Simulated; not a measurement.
Records of electronic-structure calculations.

```
NaMgF3 (Neighborite, Pm-3m): phonons and vibrational spectra
1.0
     3.90784    0.00000    0.00000
     0.00000    3.90784    0.00000
     0.00000    0.00000    3.90784
Na Mg F
1 1 3
Direct
  0.00000 0.00000 0.00000
  0.50000 0.50000 0.50000
  0.50000 0.50000 0.00000
  0.00000 0.50000 0.50000
  0.50000 0.00000 0.50000
# method: DFT PBEsol, scalar-relativistic, plane waves, PAW; PAW set soft_1
# program: unnamed code
# settings of one run: cutoff 420 eV, 8×8×8 k-mesh, 4×4×4 q-mesh, fixed occupations, PAW set soft 1
# cost: 2 runs, 6.9 min in all on 4 threads of Intel Xeon Platinum 8488C (Sapphire Rapids), shared host (the runs of this entry)
# notes: The database entry behind the starting cell lists a temperature of 1273 K. The program’s warnings: vibrations at or below zero. The PAW files were made for PBE and serve the other functionals too. With the macroscopic field of the longitudinal modes the top of the zone-centre spectrum lies at 624 cm⁻¹, against 539 cm⁻¹ without it. These are harmonic frequencies at zero temperature: anharmonic shifts, linewidths and thermal expansion are left out.
# space group (within 0.01 Å): Pm-3m
# volume per atom: 11.9 Å³
# gap on the k-mesh: 5.99 eV
# highest optical mode at the zone centre (no LO-TO term): 539 cm⁻¹
# top of the zone-centre spectrum with the field: 624 cm⁻¹
# lowest optical zone-centre mode: -50.4 cm⁻¹
# mean high-frequency dielectric constant: 1.96
# largest Born charge (third of the trace): 1.92 e
# lowest mode on the q mesh (acoustic modes at Γ apart): -123 cm⁻¹
# highest frequency on the path or at a solved wavevector: 624 cm⁻¹
# imaginary modes on the 4×4×4 q mesh: yes
```

[Logs are printed without paths, hosts, clocks, repeated set-up lines and the standing remarks that a program may print on its own settings, such as how far it seeks lower states.]

[Hosts, paths, dates, database ids (printed as entryN), source tags and the programs' standing remarks are cut or masked in the printed files.]
